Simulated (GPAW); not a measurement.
Records of electronic-structure calculations.

```
Optical response of AlN
1.0
     0.00000    2.18399    2.18399
     2.18399    0.00000    2.18399
     2.18399    2.18399    0.00000
Al N
1 1
Direct
  0.00000 0.00000 0.00000
  0.25000 0.25000 0.25000
# method: DFT, PBE, plane-wave PAW (GPAW data sets), scalar-relativistic, RPA, optical limit
# program: GPAW 26.7.0
# settings: response mesh 14×14×14, line width 0.15 eV, local field cutoff 50 eV, cutoff 500 eV, RPA kernel
# cost: 1 run, 3.5 s in all on 1 thread of Arm Neoverse V1, shared host (the runs of this entry)
# notes: Excitons and phonon-assisted transitions are missing; PBE gaps are as a rule too small, which pulls the onset down and ε∞ up. Distinct maxima of Im ε, read by a parabola through the highest points, lie at 7.29 eV (7.4), 8.02 eV (7.2), 11.03 eV (4.6) and 12.64 eV (4.6).
# electronic dielectric constant ε∞, mean over x, y and z (by symmetry where fewer were run) (RPA): 4.42
# main peak of Im epsilon, first axis: 7.29 eV
```

[Machine, clock and banner lines and Python warnings are left out of the logs.]

[Logs are printed without paths, hosts, clocks, repeated set-up lines and the standing remarks that a program may print on its own settings, such as how far it seeks lower states.]

[Hosts, paths, dates, database ids (printed as entryN), source tags and the programs' standing remarks are cut or masked in the printed files.]
